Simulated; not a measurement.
**TiO2 (Anatase): the gap up the ladder of methods**

Aim: the gap of TiO2 (Anatase) at several levels of theory on one structure, with the time that each takes.

Program: an electronic-structure code. Level of theory: density functionals, hybrids and G0W0, plane waves, PAW. Results are calculated unless marked as measured.

**What was measured.**

- Gap 3.22 eV: indirect optical gap from Tauc plot; UV-visible absorption, Tauc plot; film (“Electronic Structure Modulation from Configuring Anatase TiO2 into a Bicontinuous Mesostructure”, 2023, arxiv:2310.13306).

- Gap 3.3 eV: optical gap from absorption; UV-vis absorption; film (pristine sol-gel film on ITO) (“Hydrogen induced interface engineering in Fe2O3–TiO2 heterostructures for efficient charge separation for solar-driven water oxidation in photoelectrochemical cells”, 2021, pmc:8694353).

- Gap 3.87 eV: direct optical gap from Tauc plot; UV-vis absorption, Tauc plot; film (thin TiO2 layer grown by atomic layer deposition) (“Development of 2-in-1 Sensors for the Safety Assessment of Lithium-Ion Batteries via Early Detection of Vapors Produced by Electrolyte Solvents”, 2023, pmc:10251352).

- Gap 3.98 eV: direct quasiparticle gap around Gamma; experiment quoted from earlier work; bulk crystal (anatase, value from earlier experiment) (quoted in “Giant exciton Mott density in anatase TiO2”, 2020, arxiv:2007.10051).

- Gap 3.17 eV: gap from valence band edge and flat band potential; valence-band XPS and Mott-Schottky plots; film (“Enhancement of Titania Photoanode Performance by Sandwiching Copper between Two Titania Layers”, 2020, pmc:7579609).

This is a selection; 13 further reports are not listed.

Most raw output is cut from this account.

In doubt: masses and optical values from hybrid runs of this build are listed as unsure (step 9), which bears on the screening that GW takes from such a start.

## Step 1: Starting point

Symmetry: I4_1/amd, No. 141, tetragonal system. Conventional cell: a = 3.784 Å, b = 3.784 Å, c = 9.515 Å, α = 90.00°, β = 90.00°, γ = 90.00°. Nearest to Ti lie 6 O at 1.93 to 1.98 Å. O has 3 Ti at 1.93 to 1.98 Å nearest. Farther neighbours and most contacts between anions are not listed.

The cell and positions come from the Crystallography Open Database and are kept as given unless a step says otherwise. The default PAW set here is soft_1. Its files were made with PBE; for other functionals the partial waves and projectors stay those of PBE.

## Step 2: LDA on the 8×8×8 mesh

This step: DFT, LDA, plane waves, PAW.

File input.yaml:

```yaml
crystal:
  lattice:
    - [-1.8921, 1.8921, 4.7573]
    - [1.8921, -1.8921, 4.7573]
    - [1.8921, 1.8921, -4.7573]
  atoms:
    - { symbol: Ti, position: [0.0, 0.0, 0.0] }
    - { symbol: Ti, position: [0.75, 0.25, 0.5] }
    - { symbol: O, position: [0.2081, 0.2081, 0.0] }
    - { symbol: O, position: [0.9581, 0.4581, 0.5] }
    - { symbol: O, position: [0.5419, 0.0419, 0.5] }
    - { symbol: O, position: [0.7919, 0.7919, 0.0] }
kpoints:
  mp_grid: { grid: [8, 8, 8] }
  band_path:
    path:
      - [0.0, 0.0, 0.0]
      - [0.0, 0.0, 0.5]
      - [0.25, 0.25, 0.25]
      - [0.0, 0.5, 0.0]
      - [0.5, 0.5, -0.5]
      - [0.28954641, 0.71045359, -0.28954641]
      - [-0.28954641, 0.28954641, 0.28954641]
      - [-0.07909283, 0.07909283, 0.5]
      - [0.0, 0.0, 0.45]
      - [0.25, 0.25, -0.25]
    npoints: 1
hamiltonian:
  xc: lda
  pseudopotentials: { kind: paw, paw: { folder: "./paw" } }
scf:
  occupations: { method: fixed }
  n_extra_bands: 6
output:
  eigenvalues: true
```

Started as:

```
dft run input.yaml --threads 3 --pin off --max-ram 92160MiB --backend cuda --events-out ev --progress --plain --runs-dir out --devices 1 --max-vram 13GiB
```

Elapsed: 5.5 s, on 1 × NVIDIA H100 80GB HBM3 (shared by 6 runs) with 3 threads of AMD EPYC 7R13 (Zen 3), shared host; peak memory 0.91 GiB; 3.7 s of CPU time.

This step gave:

```yaml
gap: 2.017 eV
valence_top_at: k = (0.000, 0.000, 0.450)
conduction_bottom_at: Γ
least_direct_gap: 2.365 eV
```

The gap is indirect, with the least direct gap 0.35 eV higher.

## Step 3: PBE on the 8×8×8 mesh

This step: DFT, PBE, plane waves, PAW.

File input.yaml:

```yaml
crystal:
  lattice:
    - [-1.8921, 1.8921, 4.7573]
    - [1.8921, -1.8921, 4.7573]
    - [1.8921, 1.8921, -4.7573]
  atoms:
    - { symbol: Ti, position: [0.0, 0.0, 0.0] }
    - { symbol: Ti, position: [0.75, 0.25, 0.5] }
    - { symbol: O, position: [0.2081, 0.2081, 0.0] }
    - { symbol: O, position: [0.9581, 0.4581, 0.5] }
    - { symbol: O, position: [0.5419, 0.0419, 0.5] }
    - { symbol: O, position: [0.7919, 0.7919, 0.0] }
kpoints:
  mp_grid: { grid: [8, 8, 8] }
  band_path:
    path:
      - [[0.0, 0.0, 0.0], [0.0, 0.0, 0.5], [0.25, 0.25, 0.25], [0.0, 0.5, 0.0], [0.0, 0.0, 0.0], [0.5, 0.5, -0.5], [0.28954641, 0.71045359, -0.28954641]]
      - [[-0.28954641, 0.28954641, 0.28954641], [0.0, 0.0, 0.0]]
      - [[0.0, 0.0, 0.5], [-0.07909283, 0.07909283, 0.5]]
      - [[0.5, 0.5, -0.07909283], [0.5, 0.5, -0.5]]
    npoints: 10
hamiltonian:
  xc: pbe
  pseudopotentials: { kind: paw, paw: { folder: "./paw" } }
scf:
  occupations: { method: fermi_dirac, width: 0.02 }
  n_extra_bands: 6
output:
  eigenvalues: true
  write_density: true
  write_potential: true
  elf: true
  volumetric_format: npy
```

Run time: 8 s. Hardware: 1 × NVIDIA H100 80GB HBM3 (shared by 6 runs) with 3 threads; peak memory 0.93 GiB.

This step gave:

* filled bands: 24
* gap: 2.124 eV
* valence top at: k = (0.000, 0.000, 0.450)
* conduction bottom at: Γ
* least direct gap: 2.463 eV

The gap stands +0.11 eV against LDA.

## Step 4: r2SCAN on the 8×8×8 mesh

r2SCAN sits between gradient functionals and hybrids in what it does to gaps, at little more than semilocal cost.

This step: DFT, r2SCAN, plane waves, PAW.

File input.yaml:

```yaml
crystal:
  lattice:
    - [-1.8921, 1.8921, 4.7573]
    - [1.8921, -1.8921, 4.7573]
    - [1.8921, 1.8921, -4.7573]
  atoms:
    - { symbol: Ti, position: [0.0, 0.0, 0.0] }
    - { symbol: Ti, position: [0.75, 0.25, 0.5] }
    - { symbol: O, position: [0.2081, 0.2081, 0.0] }
    - { symbol: O, position: [0.9581, 0.4581, 0.5] }
    - { symbol: O, position: [0.5419, 0.0419, 0.5] }
    - { symbol: O, position: [0.7919, 0.7919, 0.0] }
kpoints:
  mp_grid: { grid: [8, 8, 8] }
  band_path:
    path:
      - [0.0, 0.0, 0.0]
      - [0.0, 0.0, 0.5]
      - [0.25, 0.25, 0.25]
      - [0.0, 0.5, 0.0]
      - [0.5, 0.5, -0.5]
      - [0.28954641, 0.71045359, -0.28954641]
      - [-0.28954641, 0.28954641, 0.28954641]
      - [-0.07909283, 0.07909283, 0.5]
      - [0.0, 0.0, 0.45]
      - [0.25, 0.25, -0.25]
    npoints: 1
hamiltonian:
  xc: r2scan
  pseudopotentials: { kind: paw, paw: { folder: "./paw" } }
scf:
  occupations: { method: fixed }
  n_extra_bands: 6
output:
  eigenvalues: true
```

It took 14 s on 1 × NVIDIA H100 80GB HBM3 (shared by 6 runs) with 3 threads; peak memory 0.99 GiB.

Numbers from this step:

```yaml
gap: 2.506 eV
valence_top_at: k = (0.000, 0.000, 0.450)
conduction_bottom_at: Γ
least_direct_gap: 2.859 eV
```

The gap stands +0.49 eV against LDA.

## Step 5: HSE06 on the 6×6×6 mesh

HSE06 mixes in a quarter of exact exchange at short range. Exchange couples all pairs of k points, which makes a full band path dear, so levels are read on the mesh and at chosen points.

This step: DFT, HSE06, plane waves, PAW.

input.yaml: that of step 4 with these lines changed.

```diff
@@ -13,3 +13,3 @@
 kpoints:
-  mp_grid: { grid: [8, 8, 8] }
+  mp_grid: { grid: [6, 6, 6] }
   band_path:
@@ -28,3 +28,3 @@
 hamiltonian:
-  xc: r2scan
+  xc: hse06
   pseudopotentials: { kind: paw, paw: { folder: "./paw" } }
@@ -35 +35,5 @@
   eigenvalues: true
+  write_density: true
+  write_potential: true
+  elf: true
+  volumetric_format: npy
```

Run time: 60 s. Hardware: 1 × NVIDIA H100 80GB HBM3 (shared by 6 runs) with 3 threads; peak memory 1.8 GiB.

This step gave:

* gap: 3.615 eV
* valence top at: k = (0.000, 0.000, 0.450)
* conduction bottom at: Γ
* least direct gap: 3.980 eV

The gap stands +1.60 eV against LDA.

## Step 6: PBE0 on the 6×6×6 mesh

PBE0 differs from HSE06 by long-range exchange, so the pair shows what that tail is worth.

This step: DFT, PBE0, plane waves, PAW.

input.yaml: that of step 5 with these lines changed.

```diff
@@ -28,3 +28,3 @@
 hamiltonian:
-  xc: hse06
+  xc: pbe0
   pseudopotentials: { kind: paw, paw: { folder: "./paw" } }
```

It took 43 s on 1 × NVIDIA H100 80GB HBM3 (shared by 6 runs) with 3 threads; peak memory 1.8 GiB.

This step gave:

| Quantity | Value |
| --- | --- |
| gap | 4.358 eV |
| valence top at | k = (0.000, 0.000, 0.450) |
| conduction bottom at | Γ |
| least direct gap | 4.717 eV |

The gap stands +2.34 eV against LDA.

## Step 7: DDH-PBE0 on the 6×6×6 mesh

Here the share of exact exchange is set once to one over ε∞ of the semilocal ground state, the screening that GW applies at long range.

This step: DFT, dielectric-dependent PBE0 (fraction 1/eps_inf of PBE), plane waves, PAW.

input.yaml: that of step 6 with these lines changed.

```diff
@@ -12,2 +12,3 @@
     - { symbol: O, position: [0.7919, 0.7919, 0.0] }
+  host: atoms
 kpoints:
@@ -28,3 +29,6 @@
 hamiltonian:
-  xc: pbe0
+  xc:
+    exchange: pbe
+    correlation: pbe
+    exx: { coeff: inverse_dielectric }
   pseudopotentials: { kind: paw, paw: { folder: "./paw" } }
```

The job ended after 63 s (1 × NVIDIA H100 80GB HBM3 (shared by 6 runs) with 3 threads; peak memory 2 GiB).

This step gave:

- gap: 3.435 eV
- valence top at: k = (0.000, 0.000, 0.450)
- conduction bottom at: Γ
- least direct gap: 3.786 eV
- exact-exchange fraction: 0.1513

The gap stands +1.42 eV against LDA; the share of exchange is 0.151, one over an ε∞ of 6.6.

## Step 8: G0W0@PBE, 6×6×6 mesh, 539 empty bands, screening to 230 eV

Now the one-shot GW correction: screening in the RPA, then the self-energy of the levels asked for.

This step: G0W0 on PBE, plane waves, PAW.

File input.yaml:

```yaml
crystal:
  lattice:
    - [-1.8921, 1.8921, 4.7573]
    - [1.8921, -1.8921, 4.7573]
    - [1.8921, 1.8921, -4.7573]
  atoms:
    - { symbol: Ti, position: [0.0, 0.0, 0.0] }
    - { symbol: Ti, position: [0.75, 0.25, 0.5] }
    - { symbol: O, position: [0.2081, 0.2081, 0.0] }
    - { symbol: O, position: [0.9581, 0.4581, 0.5] }
    - { symbol: O, position: [0.5419, 0.0419, 0.5] }
    - { symbol: O, position: [0.7919, 0.7919, 0.0] }
kpoints:
  mp_grid: { grid: [6, 6, 6] }
hamiltonian:
  xc: pbe
  pseudopotentials: { kind: paw, paw: { folder: "./paw" } }
scf:
  occupations: { method: fixed }
gw:
  n_empty_bands: 539
  ecut_chi: 230.0
  qp_bands: [v2, c2]
  qp_kpoints: band_edges
  screening: { model: contour_deformation }
```

Wall time 1.7 min (1 × NVIDIA H100 80GB HBM3 (shared by 6 runs) with 3 threads); peak memory 3.1 GiB.

This step gave:

| Quantity | Value |
| --- | --- |
| bands summed | 563 |
| RPA ε∞ on this mesh (eigenvalues) | 5.992, 6.546, 6.546 |
| plane waves in the screening matrix | 559 |
| G0W0 gap on the mesh | 3.661 eV |
| k of the valence top | 0, 0, -0.5 |
| k of the conduction bottom | 0, 0, 0 |
| starting gap on the mesh | 2.170 eV |
| least direct G0W0 gap on the computed points | 3.997 eV |

The gap on the mesh goes from 2.17 eV to 3.66 eV, a correction of +1.49 eV. Between the two edge states, bare exchange in place of the xc potential would open the gap by 12.59 eV, and correlation takes back 11.10 eV.

## Step 9: G0W0@HSE06, 6×6×6 mesh, 539 empty bands, screening to 230 eV

The same correction from a different start measures what one shot leaves open.

This step: G0W0 on HSE06, plane waves, PAW.

input.yaml: that of step 8 with these lines changed.

```diff
@@ -15,3 +15,3 @@
 hamiltonian:
-  xc: pbe
+  xc: hse06
   pseudopotentials: { kind: paw, paw: { folder: "./paw" } }
```

The job ended after 5 min (1 × NVIDIA H100 80GB HBM3 (shared by 6 runs) with 3 threads; peak memory 3.6 GiB; 6.3 min of CPU time).

This step gave:

```yaml
bands_summed: 563
rpa_eps_infinity_on_this_mesh_eigenvalues: 4.408, 4.639, 4.639
plane_waves_in_the_screening_matrix: 559
g0w0_gap_on_the_mesh: 4.059 eV
k_of_the_valence_top: 0, 0, -0.5
k_of_the_conduction_bottom: 0, 0, 0
starting_gap_on_the_mesh: 3.666 eV
least_direct_g0w0_gap_on_the_computed_points: 4.413 eV
```

Against the run with 6×6×6 mesh, 539 empty bands, screening to 230 eV on PBE, the gap moves by +0.40 eV, while the start moved by +1.50 eV.

## Step 10: G0W0@LDA, 6×6×6 mesh, 539 empty bands, screening to 230 eV

This step: G0W0 on LDA, plane waves, PAW.

input.yaml: that of step 9 with these lines changed.

```diff
@@ -15,3 +15,3 @@
 hamiltonian:
-  xc: hse06
+  xc: lda
   pseudopotentials: { kind: paw, paw: { folder: "./paw" } }
```

Wall time 2.7 min (1 × NVIDIA H100 80GB HBM3 (shared by 6 runs) with 3 threads); peak memory 2.9 GiB.

Numbers from this step:

* bands summed: 563
* RPA ε∞ on this mesh (eigenvalues): 6.197, 6.773, 6.773
* plane waves in the screening matrix: 559
* G0W0 gap on the mesh: 3.714 eV
* k of the valence top: 0, 0, -0.5
* k of the conduction bottom: 0, 0, 0
* starting gap on the mesh: 2.064 eV
* least direct G0W0 gap on the computed points: 4.054 eV

Against the run with 6×6×6 mesh, 539 empty bands, screening to 230 eV on HSE06, the gap moves by −0.34 eV, while the start moved by −1.60 eV.

## Step 11: All levels together

Times are wall times on 1 × NVIDIA H100 80GB HBM3 (shared by 6 runs) with 3 threads of AMD EPYC 7R13 (Zen 3), shared host, good to a factor of about two. G0W0 rows are gaps on the mesh, lowered by the amount that the mesh misses the start's edges, a rough step that assumes the same correction there, and left as they are where G0W0 moved an edge. Each GW time includes its own self-consistent start, and the row with a band path holds that path's cost.

| level | mesh | empty bands, cutoff | gap (eV) | least direct gap (eV) | time |
| --- | --- | --- | --- | --- | --- |
| LDA | 8×8×8 | - | 2.02 | 2.36 | 5.5 s |
| PBE | 8×8×8 | - | 2.12 | 2.46 | 8 s |
| r2SCAN | 8×8×8 | - | 2.51 | 2.86 | 14 s |
| HSE06 | 6×6×6 | - | 3.62 | 3.98 | 60 s |
| PBE0 | 6×6×6 | - | 4.36 | 4.72 | 43 s |
| DDH-PBE0 | 6×6×6 | - | 3.43 | 3.79 | 63 s |
| G0W0@PBE | 6×6×6 | 539, 230 eV | 3.61 | - | 1.7 min |
| G0W0@HSE06 | 6×6×6 | 539, 230 eV | 4.01 | - | 5 min |
| G0W0@LDA | 6×6×6 | 539, 230 eV | 3.67 | - | 2.7 min |

## Step 12: Outcome

* LDA: 2.02 eV
* PBE: 2.12 eV
* r2SCAN: 2.51 eV
* HSE06: 3.62 eV
* PBE0: 4.36 eV
* DDH-PBE0: 3.43 eV
* G0W0@PBE: 3.61 eV (563 bands)
* G0W0@HSE06: 4.01 eV (563 bands)
* G0W0@LDA: 3.67 eV (563 bands)
* how G0W0 is read: gap on the mesh, lowered by the amount that the mesh misses the start's edges, a rough step that assumes the same correction there
* known limits: not at the basis limit

In words: The lowest rung within 0.25 eV of the measured gap is DDH-PBE0 (3.43 eV). Of the functionals, HSE06 lies nearest G0W0@PBE (+0.0004 eV). The G0W0 values span 0.39 eV over their starting points, which themselves span 1.60 eV. The dielectric-dependent hybrid takes 0.15 of exact exchange, less than PBE0's quarter, as one over ε∞ = 6.6. PBE0 lies 0.74 eV above HSE06, from the long-range exchange that HSE06 screens away. Against experiment, by G0W0@PBE: the gap of 3.61 eV lies +0.39 eV from the measured 3.22 eV (indirect, 2023); the gap of 3.61 eV lies +0.31 eV from the measured 3.3 eV (optical, 2021); the direct gap of 4.00 eV lies +0.13 eV from the measured 3.87 eV (direct, 2023); the direct gap of 4.00 eV lies +0.02 eV from the measured 3.98 eV (electronic, quoted 2020); the gap of 3.61 eV lies +0.44 eV from the measured 3.17 eV (kind not stated, 2020). An exciton line or allowed optical edge lies below the quasiparticle gap by the binding energy; a forbidden edge can push the onset above it. Against 3.22 eV, the median of the reports other than exciton lines (an optical edge can lie above the fundamental gap where that is forbidden), the errors run: DDH-PBE0 +0.21, G0W0@PBE +0.39, HSE06 +0.40, G0W0@LDA +0.45, r2SCAN −0.71, G0W0@HSE06 +0.79, PBE −1.10, PBE0 +1.14, LDA −1.20 eV. The calculation has static nuclei and no excitons; a measured gap holds zero-point and thermal motion, which mostly lowers it. Bands and cutoff are finite, so the gap is not at the basis limit. The miss can reach some tenths of an eV and take either sign; the mesh is an error of its own.

[Paths, hosts, dates, memory and timing lines, banners, echoed tables and standing remarks are left out of the program output.]

[Logs are printed without paths, hosts, clocks, repeated set-up lines and the standing remarks that a program may print on its own settings, such as how far it seeks lower states.]

[Runs of the session that timed out or met a known fault of the program may be left out.]

[Cells called generated may have been cut or substituted from an entry of the Crystallography Open Database or the Materials Project.]

[Hosts, paths, dates, database ids (printed as entryN), source tags and the programs' standing remarks are cut or masked in the printed files.]
